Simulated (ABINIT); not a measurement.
# Zero-point renormalisation of the gap of K2Te by perturbation theory

How far do phonons shift the band edges of K2Te, and how fast does the sum over wavevectors converge?

Main program and level: ABINIT 10.8.3; DFT LDA, scalar-relativistic, plane waves, PseudoDojo norm-conserving pseudopotentials.

The database entry behind the starting cell differs from later determinations by our own check (0.1 to 0.3 % short, probably kX units), so it need not match the best structure at ambient conditions.

### 1. Starting point

The structure is cubic, space group Fm-3m (No. 225). Conventional cell: a = 8.152 Å, b = 8.152 Å, c = 8.152 Å, α = 90.00°, β = 90.00°, γ = 90.00°. Nearest to K lie 4 Te at 3.53 Å. Nearest to Te lie 8 K at 3.53 Å. Farther neighbours and most contacts between anions are not listed.

### 2. Relaxation

Band edges move by tens of meV for each per cent of volume, so cell and ions are relaxed before anything is read from the bands.

The input, relax.abi:

```
# relaxation
ionmov 2
optcell 2
ecutsm 0.5
dilatmx 1.08
ntime 40
tolmxf 2.0d-06
tolvrs 1.0d-14
prtwf 0
prtden 0
chksymtnons 0

# basis, mesh and filling
ecut 41.0
ngkpt 4 4 4
nshiftk 1
shiftk 0.0 0.0 0.0
istwfk *1
occopt 1
nband 17
nstep 100
diemac 9.0
prtebands 0
prtgsr 0

# cell and atoms
acell 3*1.0 Angstrom
rprim 
    -4.076 0.0 4.076
    0.0 4.076 4.076
    -4.076 4.076 0.0
ntypat 2
znucl 19 52
natom 3
typat 1 1 2
xred 
    0.75 0.75 0.75
    0.25 0.25 0.25
    0.0 0.0 0.0
pp_dirpath "./pseudo"
pseudos "K.upf, Te.upf"
```

Command:

```sh
$ OMP_NUM_THREADS=1 mpirun -n 4 abinit relax.abi > relax.log
```

Numbers of over 12 decimals in the logs are rounded to 6 here.

The program printed:

```text
- input  file    -> relax.abi
- output file    -> relax.abo
- root for input  files -> relaxi
- root for output files -> relaxo

 Symmetries : space group Fm -3 m (#225); Bravais cF (face-center cubic)
================================================================================
 Values of the parameters that define the memory need of the present run
     intxc =       0    ionmov =       2      iscf =       7    lmnmax =       6
[...]
0.04688    0.09375
           xangst     -5.9430706576E+00  5.9430706576E+00  5.9430706576E+00
[...]
xcart     -1.1230775890E+01  1.1230775890E+01  1.1230775890E+01
[...]
xred      7.5000000000E-01  7.5000000000E-01  7.5000000000E-01
                       2.5000000000E-01  2.5000000000E-01  2.5000000000E-01
                       5.1036095204E-33 -1.1426261766E-31  7.1296301605E-32
            znucl       19.00000   52.00000

================================================================================
[key lines of the parts left out:]
pressure_GPa:  -3.4581E-04
Total energy (etotal) [Ha]= -1.64588260878427E+02
```

Run time: 2.2 min. Hardware: 4 MPI ranks of Arm Neoverse V2, shared host; peak memory 0.17 GiB.

Relaxation path:

| step | energy less that of the first step (eV) | largest force (eV/Å) | volume (Å³) |
| --- | --- | --- | --- |
| 1 | 0.0000 | 0.0000 | 135.44 |
| 2 | -0.0035 | 0.0000 | 134.95 |
| 3 | -0.0433 | 0.0000 | 123.07 |
| 4 | -0.0440 | 0.0000 | 124.55 |
| 5 | -0.0440 | 0.0000 | 124.39 |

| conventional cell, symmetrised | before | after | change |
| --- | --- | --- | --- |
| a (Å) | 8.152 | 7.924 | -2.8 % |
| b (Å) | 8.152 | 7.924 | -2.8 % |
| c (Å) | 8.152 | 7.924 | -2.8 % |
| volume (Å³/atom) | 45.15 | 41.46 | -8.2 % |

Final coordinates:

```xyz
3
Lattice="-3.9620 0.0000 3.9620 0.0000 3.9620 3.9620 -3.9620 3.9620 0.0000" Properties=species:S:1:pos:R:3 pbc="T T T"
K    -5.9431    5.9431    5.9431
K    -1.9810    1.9810    1.9810
Te    0.0000    0.0000    0.0000
```

This step gave:

```
free energy     : -4478.6747 eV
volume per atom : 41.46 Å³
pressure        : -3.46e-4 GPa
```

The cell shrank by 8.2 % in volume.

### 3. Ground state

The ground state, with its potential written out for the Sternheimer part of the self-energy.

The input, gs.abi:

```
# ground state
tolvrs 1.0d-16
prtden 1
prtwf 1

# basis, mesh and filling
ecut 41.0
ngkpt 4 4 4
nshiftk 1
shiftk 0.0 0.0 0.0
istwfk *1
occopt 1
nband 17
nstep 100
diemac 9.0
prtebands 0
prtgsr 0

# cell and atoms
acell 3*1.0 Angstrom
rprim 
    -3.962047108 0.0 3.962047108
    0.0 3.962047108 3.962047108
    -3.962047108 3.962047108 0.0
ntypat 2
znucl 19 52
natom 3
typat 1 1 2
xred 
    0.75 0.75 0.75
    0.25 0.25 0.25
    0.0 0.0 0.0
pp_dirpath "./pseudo"
pseudos "K.upf, Te.upf"

prtpot 1
```

Command:

```sh
$ OMP_NUM_THREADS=1 mpirun -n 4 abinit gs.abi > gs.log
```

The program printed:

```text
- input  file    -> gs.abi
- output file    -> gs.abo
- root for input  files -> gsi
- root for output files -> gso

 Symmetries : space group Fm -3 m (#225); Bravais cF (face-center cubic)
================================================================================
 Values of the parameters that define the memory need of the present run
     intxc =       0    ionmov =       0      iscf =       7    lmnmax =       6
     lnmax =       6     mgfft =      64  mpssoang =       3    mqgrid =    3001
[...]
0.04688    0.09375
           xangst     -5.9430706620E+00  5.9430706620E+00  5.9430706620E+00
[...]
xcart     -1.1230775898E+01  1.1230775898E+01  1.1230775898E+01
[...]
xred      7.5000000000E-01  7.5000000000E-01  7.5000000000E-01
                       2.5000000000E-01  2.5000000000E-01  2.5000000000E-01
                       0.0000000000E+00  0.0000000000E+00  0.0000000000E+00
            znucl       19.00000   52.00000

================================================================================
[key lines of the parts left out:]
pressure_GPa:  -7.3668E-03
```

Run time: 20 s. Hardware: 4 MPI ranks; peak memory 0.13 GiB.

Numbers from this step:

| Item | Value |
| --- | --- |
| free energy | -4478.6748 eV |
| pressure | -0.007367 GPa |

The run ends at a pressure of -0.01 GPa.

### 4. Phonons and first-order potentials

Phonons and first-order potentials on the 2×2×2 mesh, with the field response for the long-range dipole terms.

The input, dfpt.abi:

```
ndtset 4

# common to the responses
getwfk_filepath "gso_WFK"
nqpt 1
kptopt 3
rfphon 1
rfatpol 1 3
rfdir 1 1 1
tolvrs 1.0d-08
prtpot 1
prtwf 0
prepgkk 0

# d/dk
qpt1 0.0 0.0 0.0
kptopt1 2
rfphon1 0
rfelfd1 2
iscf1 -3
tolvrs1 0.0
tolwfr1 1.0d-18
prtwf1 1
prtpot1 0

# zone centre: displacements and field
qpt2 0.0 0.0 0.0
kptopt2 2
rfelfd2 3
getddk2 1

# the other wavevectors
qpt3 0.5 0.0 0.0
qpt4 0.5 0.5 0.0
getwfq_filepath3 "gso_WFK"
getwfq_filepath4 "gso_WFK"

# basis, mesh and filling
ecut 41.0
ngkpt 4 4 4
nshiftk 1
shiftk 0.0 0.0 0.0
istwfk *1
occopt 1
nband 17
nstep 100
diemac 9.0
prtebands 0
prtgsr 0

# cell and atoms
acell 3*1.0 Angstrom
rprim 
    -3.962047108 0.0 3.962047108
    0.0 3.962047108 3.962047108
    -3.962047108 3.962047108 0.0
ntypat 2
znucl 19 52
natom 3
typat 1 1 2
xred 
    0.75 0.75 0.75
    0.25 0.25 0.25
    0.0 0.0 0.0
pp_dirpath "./pseudo"
pseudos "K.upf, Te.upf"
```

Command:

```sh
$ OMP_NUM_THREADS=1 mpirun -n 4 abinit dfpt.abi > dfpt.log
```

The program printed:

```text
- input  file    -> dfpt.abi
- output file    -> dfpt.abo
- root for input  files -> dfpti
- root for output files -> dfpto

 DATASET    1 : space group Fm -3 m (#225); Bravais cF (face-center cubic)
================================================================================
 Values of the parameters that define the memory need for DATASET  1 (RF).
     intxc =       0      iscf =      -3    lmnmax =       6     lnmax =       6
     mgfft =      64  mpssoang =       3    mqgrid =    3001     natom =       3
[...]
[...]
                       outvars : Printing only first  50 k-points.
           xangst     -5.9430706620E+00  5.9430706620E+00  5.9430706620E+00
[...]
xcart     -1.1230775898E+01  1.1230775898E+01  1.1230775898E+01
[...]
xred      7.5000000000E-01  7.5000000000E-01  7.5000000000E-01
                       2.5000000000E-01  2.5000000000E-01  2.5000000000E-01
                       0.0000000000E+00  0.0000000000E+00  0.0000000000E+00
            znucl       19.00000   52.00000

================================================================================
```

The job ended after 13 min (4 MPI ranks; peak memory 0.33 GiB).

ε∞:

```
3.73 0.00 0.00
0.00 3.73 0.00
0.00 0.00 3.73
```

The ε∞ is isotropic, 3.73.

### 5. Bands for the sum, n bands 31

The sum over wavevectors needs wavefunctions at k + q, with a few empty bands.

The input, nscf2_27.abi:

```
# bands on the mesh of the sum
iscf -2
getden_filepath "gso_DEN"
tolwfr 1.0d-16
nbdbuf 4
prtwf 1

# basis, mesh and filling
ecut 41.0
ngkpt 2 2 2
nshiftk 1
shiftk 0.0 0.0 0.0
istwfk *1
occopt 1
nband 31
nstep 100
diemac 9.0
prtebands 0
prtgsr 0

# cell and atoms
acell 3*1.0 Angstrom
rprim 
    -3.962047108 0.0 3.962047108
    0.0 3.962047108 3.962047108
    -3.962047108 3.962047108 0.0
ntypat 2
znucl 19 52
natom 3
typat 1 1 2
xred 
    0.75 0.75 0.75
    0.25 0.25 0.25
    0.0 0.0 0.0
pp_dirpath "./pseudo"
pseudos "K.upf, Te.upf"
```

Command:

```sh
$ OMP_NUM_THREADS=1 mpirun -n 4 abinit nscf2_27.abi > nscf2_27.log
```

The program printed:

```text
- input  file    -> nscf2_27.abi
- output file    -> nscf2_27.abo
- root for input  files -> nscf2_27i
- root for output files -> nscf2_27o

 Symmetries : space group Fm -3 m (#225); Bravais cF (face-center cubic)
================================================================================
 Values of the parameters that define the memory need of the present run
     intxc =       0    ionmov =       0      iscf =      -2    lmnmax =       6
     lnmax =       6     mgfft =      64  mpssoang =       3    mqgrid =    3001
[...]
[...]
           tolwfr      1.00000000E-16
            typat      1  1  2
              wtk        0.12500    0.50000    0.37500
           xangst     -5.9430706620E+00  5.9430706620E+00  5.9430706620E+00
[...]
xcart     -1.1230775898E+01  1.1230775898E+01  1.1230775898E+01
[...]
xred      7.5000000000E-01  7.5000000000E-01  7.5000000000E-01
                       2.5000000000E-01  2.5000000000E-01  2.5000000000E-01
                       0.0000000000E+00  0.0000000000E+00  0.0000000000E+00
            znucl       19.00000   52.00000

================================================================================
```

Wall time 16 s (4 MPI ranks); peak memory 0.1 GiB; 62 s of CPU time.

This step gave:

- gap on the mesh of this run: 2.153 eV

### 6. Self-energy, k-mesh 2×2×2, fine mesh 2×2×2

The Fan–Migdal and Debye–Waller terms at the band edges. High empty bands enter by the Sternheimer equation, and the divergence of polar coupling at the zone centre is integrated analytically.

The input, eph_q2.abi:

```
# electron-phonon self-energy
optdriver 7
eph_task 4
getddb_filepath "merged_DDB"
getdvdb_filepath "merged_DVDB"
getwfk_filepath "nscf2_27o_WFK"
getpot_filepath "gso_POT"
ddb_ngqpt 2 2 2
eph_ngqpt_fine 2 2 2
eph_stern 1
eph_intmeth 1
zcut 0.01 eV
tmesh 0.0 100.0 9
gw_qprange 0
symsigma 1
eph_frohl_ntheta 12
nfreqsp 241
freqspmax 2.4 eV
prtphdos 0
mixprec 1
boxcutmin 1.1
tolwfr 1.0d-14

# basis, mesh and filling
ecut 41.0
ngkpt 2 2 2
nshiftk 1
shiftk 0.0 0.0 0.0
istwfk *1
occopt 1
nband 27
nstep 100
diemac 9.0
prtebands 0
prtgsr 0

# cell and atoms
acell 3*1.0 Angstrom
rprim 
    -3.962047108 0.0 3.962047108
    0.0 3.962047108 3.962047108
    -3.962047108 3.962047108 0.0
ntypat 2
znucl 19 52
natom 3
typat 1 1 2
xred 
    0.75 0.75 0.75
    0.25 0.25 0.25
    0.0 0.0 0.0
pp_dirpath "./pseudo"
pseudos "K.upf, Te.upf"
```

The input, mrgddb.in:

```
merged_DDB
merged
3
dfpto_DS2_DDB
dfpto_DS3_DDB
dfpto_DS4_DDB
```

The input, mrgdv.in:

```
merged_DVDB
merged
8
dfpto_DS2_POT1
dfpto_DS2_POT7
dfpto_DS3_POT1
dfpto_DS3_POT2
dfpto_DS3_POT7
dfpto_DS3_POT8
dfpto_DS4_POT1
dfpto_DS4_POT7
```

Command:

```sh
$ OMP_NUM_THREADS=1 mpirun -n 4 abinit eph_q2.abi > eph_q2.log
```

The program printed:

```text
- input  file    -> eph_q2.abi
- output file    -> eph_q2.abo
- root for input  files -> eph_q2i
- root for output files -> eph_q2o

 Symmetries : space group Fm -3 m (#225); Bravais cF (face-center cubic)
================================================================================
 Values of the parameters that define the memory need of the present run
     intxc =       0    ionmov =       0      iscf =       7    lmnmax =       6
     lnmax =       6     mgfft =      36  mpssoang =       3    mqgrid =    3001
[...]
tmesh      0.00000000E+00  1.00000000E+02  9.00000000E+00
            typat      1  1  2
           xangst     -5.9430706620E+00  5.9430706620E+00  5.9430706620E+00
[...]
xcart     -1.1230775898E+01  1.1230775898E+01  1.1230775898E+01
[...]
xred      7.5000000000E-01  7.5000000000E-01  7.5000000000E-01
                       2.5000000000E-01  2.5000000000E-01  2.5000000000E-01
                       0.0000000000E+00  0.0000000000E+00  0.0000000000E+00
             zcut      3.67493222E-04 Hartree
            znucl       19.00000   52.00000

================================================================================
```

Wall time 12 s (4 MPI ranks); peak memory 0.12 GiB; 48 s of CPU time.

Bands 1 to 17 are filled; E_QP and Z are left blank where the level sits near a pole and the linearised equation fails. Self energy, by row:

| T (K) | k1 | k2 | k3 | band | E_KS (eV) | E_QP (eV) | E_QP - E_KS (eV) | Re Sigma(E_KS) (eV) | Im Sigma(E_KS) (eV) | Z | Fan-Migdal (eV) | Debye-Waller (eV) |
| --- | --- | --- | --- | --- | --- | --- | --- | --- | --- | --- | --- | --- |
| 0 | 0.5 | 0.5 | 0 | 16 | 1.259 | - | - | 0.256 | -0.039 | - | 0.087 | 0.169 |
| 0 | 0.5 | 0.5 | 0 | 17 | 1.259 | - | - | 0.256 | -0.039 | - | 0.087 | 0.169 |
| 0 | 0.5 | 0.5 | 0 | 18 | 4.247 | - | - | -0.211 | -0.02 | - | -0.494 | 0.283 |
| 300 | 0.5 | 0.5 | 0 | 16 | 1.259 | - | - | 0.257 | -0.186 | - | -0.718 | 0.974 |
| 300 | 0.5 | 0.5 | 0 | 17 | 1.259 | - | - | 0.257 | -0.186 | - | -0.718 | 0.974 |
| 300 | 0.5 | 0.5 | 0 | 18 | 4.247 | - | - | -0.202 | -0.059 | - | -1.763 | 1.561 |
| 600 | 0.5 | 0.5 | 0 | 16 | 1.259 | - | - | 0.258 | -0.382 | - | -1.673 | 1.931 |
| 600 | 0.5 | 0.5 | 0 | 17 | 1.259 | - | - | 0.258 | -0.382 | - | -1.673 | 1.931 |
| 600 | 0.5 | 0.5 | 0 | 18 | 4.247 | - | - | -0.192 | -0.114 | - | -3.283 | 3.091 |
| 0 | 0 | 0 | 0 | 15 | 1.163 | 1.238 | 0.075 | 0.128 | -0.007 | 0.589 | 0.02 | 0.108 |
| 0 | 0 | 0 | 0 | 16 | 1.163 | 1.238 | 0.075 | 0.128 | -0.007 | 0.589 | 0.02 | 0.108 |
| 0 | 0 | 0 | 0 | 17 | 1.163 | 1.238 | 0.075 | 0.128 | -0.007 | 0.589 | 0.02 | 0.108 |
| 0 | 0 | 0 | 0 | 18 | 3.412 | 3.227 | -0.185 | -0.186 | 0 | 0.993 | -0.365 | 0.179 |
| 300 | 0 | 0 | 0 | 15 | 1.163 | - | - | 0.041 | -0.018 | - | -0.635 | 0.676 |
| 300 | 0 | 0 | 0 | 16 | 1.163 | - | - | 0.041 | -0.018 | - | -0.635 | 0.676 |
| 300 | 0 | 0 | 0 | 17 | 1.163 | - | - | 0.041 | -0.018 | - | -0.635 | 0.676 |
| 300 | 0 | 0 | 0 | 18 | 3.412 | 3.204 | -0.208 | -0.215 | 0 | 0.967 | -1.203 | 0.988 |
| 600 | 0 | 0 | 0 | 15 | 1.163 | - | - | -0.082 | -0.034 | - | -1.423 | 1.341 |
| 600 | 0 | 0 | 0 | 16 | 1.163 | - | - | -0.082 | -0.034 | - | -1.423 | 1.341 |
| 600 | 0 | 0 | 0 | 17 | 1.163 | - | - | -0.082 | -0.034 | - | -1.423 | 1.341 |
| 600 | 0 | 0 | 0 | 18 | 3.412 | 3.176 | -0.236 | -0.252 | -0.001 | 0.936 | -2.209 | 1.957 |

Non-adiabatic Allen-Heine-Cardona theory, fixed cell. Shift of the fundamental gap, on the mass shell against temperature:

| temperature (K) | shift of the fundamental gap, on the mass shell (meV) |
| --- | --- |
| 0 | -442 |
| 100 | -447 |
| 200 | -459 |
| 300 | -472 |
| 400 | -484 |
| 500 | -497 |
| 600 | -510 |
| 700 | -522 |
| 800 | -535 |

### 7. The electron–phonon self-energy, k-mesh 4×4×4, fine mesh 4×4×4

A denser mesh for the sum, with the potentials interpolated from the coarse one.

eph_q4.abi, as its differences from eph_q2.abi of step 6:

```diff
@@ -5,6 +5,6 @@
 getdvdb_filepath "merged_DVDB"
-getwfk_filepath "nscf2_27o_WFK"
+getwfk_filepath "nscf4_27o_WFK"
 getpot_filepath "gso_POT"
 ddb_ngqpt 2 2 2
-eph_ngqpt_fine 2 2 2
+eph_ngqpt_fine 4 4 4
 eph_stern 1
@@ -25,3 +25,3 @@
 ecut 41.0
-ngkpt 2 2 2
+ngkpt 4 4 4
 nshiftk 1
```

Command:

```sh
$ OMP_NUM_THREADS=1 mpirun -n 4 abinit eph_q4.abi > eph_q4.log
```

The program printed:

```text
- input  file    -> eph_q4.abi
- output file    -> eph_q4.abo
- root for input  files -> eph_q4i
- root for output files -> eph_q4o

 Symmetries : space group Fm -3 m (#225); Bravais cF (face-center cubic)
================================================================================
 Values of the parameters that define the memory need of the present run
     intxc =       0    ionmov =       0      iscf =       7    lmnmax =       6
     lnmax =       6     mgfft =      36  mpssoang =       3    mqgrid =    3001
[...]
tmesh      0.00000000E+00  1.00000000E+02  9.00000000E+00
            typat      1  1  2
           xangst     -5.9430706620E+00  5.9430706620E+00  5.9430706620E+00
[...]
xcart     -1.1230775898E+01  1.1230775898E+01  1.1230775898E+01
[...]
xred      7.5000000000E-01  7.5000000000E-01  7.5000000000E-01
                       2.5000000000E-01  2.5000000000E-01  2.5000000000E-01
                       0.0000000000E+00  0.0000000000E+00  0.0000000000E+00
             zcut      3.67493222E-04 Hartree
            znucl       19.00000   52.00000

================================================================================
```

It took 23 s on 4 MPI ranks; peak memory 0.17 GiB.

Bands 1 to 17 are filled; E_QP and Z are left blank where the level sits near a pole and the linearised equation fails. Self energy, by row:

| T (K) | k1 | k2 | k3 | band | E_KS (eV) | E_QP (eV) | E_QP - E_KS (eV) | Re Sigma(E_KS) (eV) | Im Sigma(E_KS) (eV) | Z | Fan-Migdal (eV) | Debye-Waller (eV) |
| --- | --- | --- | --- | --- | --- | --- | --- | --- | --- | --- | --- | --- |
| 0 | 0.5 | 0.5 | 0 | 16 | 1.259 | - | - | 0.152 | -0.029 | - | -0.03 | 0.182 |
| 0 | 0.5 | 0.5 | 0 | 17 | 1.259 | - | - | 0.152 | -0.029 | - | -0.03 | 0.182 |
| 0 | 0.5 | 0.5 | 0 | 18 | 4.247 | 4.15 | -0.097 | -0.114 | -0.003 | 0.852 | -0.417 | 0.303 |
| 300 | 0.5 | 0.5 | 0 | 16 | 1.259 | - | - | 0.207 | -0.163 | - | -0.924 | 1.132 |
| 300 | 0.5 | 0.5 | 0 | 17 | 1.259 | - | - | 0.207 | -0.163 | - | -0.924 | 1.132 |
| 300 | 0.5 | 0.5 | 0 | 18 | 4.247 | 4.131 | -0.116 | -0.186 | -0.009 | 0.624 | -1.991 | 1.805 |
| 600 | 0.5 | 0.5 | 0 | 16 | 1.259 | - | - | 0.28 | -0.334 | - | -1.965 | 2.245 |
| 600 | 0.5 | 0.5 | 0 | 17 | 1.259 | - | - | 0.28 | -0.334 | - | -1.965 | 2.245 |
| 600 | 0.5 | 0.5 | 0 | 18 | 4.247 | - | - | -0.277 | -0.019 | - | -3.855 | 3.578 |
| 0 | 0 | 0 | 0 | 15 | 1.163 | - | - | 0.035 | -0.016 | - | -0.083 | 0.118 |
| 0 | 0 | 0 | 0 | 16 | 1.163 | - | - | 0.035 | -0.016 | - | -0.083 | 0.118 |
| 0 | 0 | 0 | 0 | 17 | 1.163 | - | - | 0.035 | -0.016 | - | -0.083 | 0.118 |
| 0 | 0 | 0 | 0 | 18 | 3.412 | 3.306 | -0.106 | -0.107 | 0 | 0.99 | -0.299 | 0.192 |
| 300 | 0 | 0 | 0 | 15 | 1.163 | - | - | -0.064 | -0.045 | - | -0.855 | 0.791 |
| 300 | 0 | 0 | 0 | 16 | 1.163 | - | - | -0.064 | -0.045 | - | -0.855 | 0.791 |
| 300 | 0 | 0 | 0 | 17 | 1.163 | - | - | -0.064 | -0.045 | - | -0.855 | 0.791 |
| 300 | 0 | 0 | 0 | 18 | 3.412 | 3.244 | -0.167 | -0.177 | -0.001 | 0.949 | -1.319 | 1.143 |
| 600 | 0 | 0 | 0 | 15 | 1.163 | - | - | -0.197 | -0.083 | - | -1.767 | 1.57 |
| 600 | 0 | 0 | 0 | 16 | 1.163 | - | - | -0.197 | -0.083 | - | -1.767 | 1.57 |
| 600 | 0 | 0 | 0 | 17 | 1.163 | - | - | -0.197 | -0.083 | - | -1.767 | 1.57 |
| 600 | 0 | 0 | 0 | 18 | 3.412 | 3.175 | -0.237 | -0.263 | -0.001 | 0.904 | -2.528 | 2.266 |

Non-adiabatic Allen-Heine-Cardona theory, fixed cell. Table of shift of the fundamental gap, on the mass shell by temperature:

| temperature (K) | shift of the fundamental gap, on the mass shell (meV) |
| --- | --- |
| 0 | -259 |
| 100 | -283 |
| 200 | -332 |
| 300 | -384 |
| 400 | -436 |
| 500 | -489 |
| 600 | -543 |
| 700 | -595 |
| 800 | -648 |

On the mass shell the zero-point shift moves by +183 meV from the mesh before.

[end of part 1 of 3]

[Launcher and loader lines and one remark on files are left out of these logs.]

[Logs are printed without paths, hosts, clocks, repeated set-up lines and the standing remarks that a program may print on its own settings, such as how far it seeks lower states.]

[Hosts, paths, dates, database ids (printed as entryN), source tags and the programs' standing remarks are cut or masked in the printed files.]
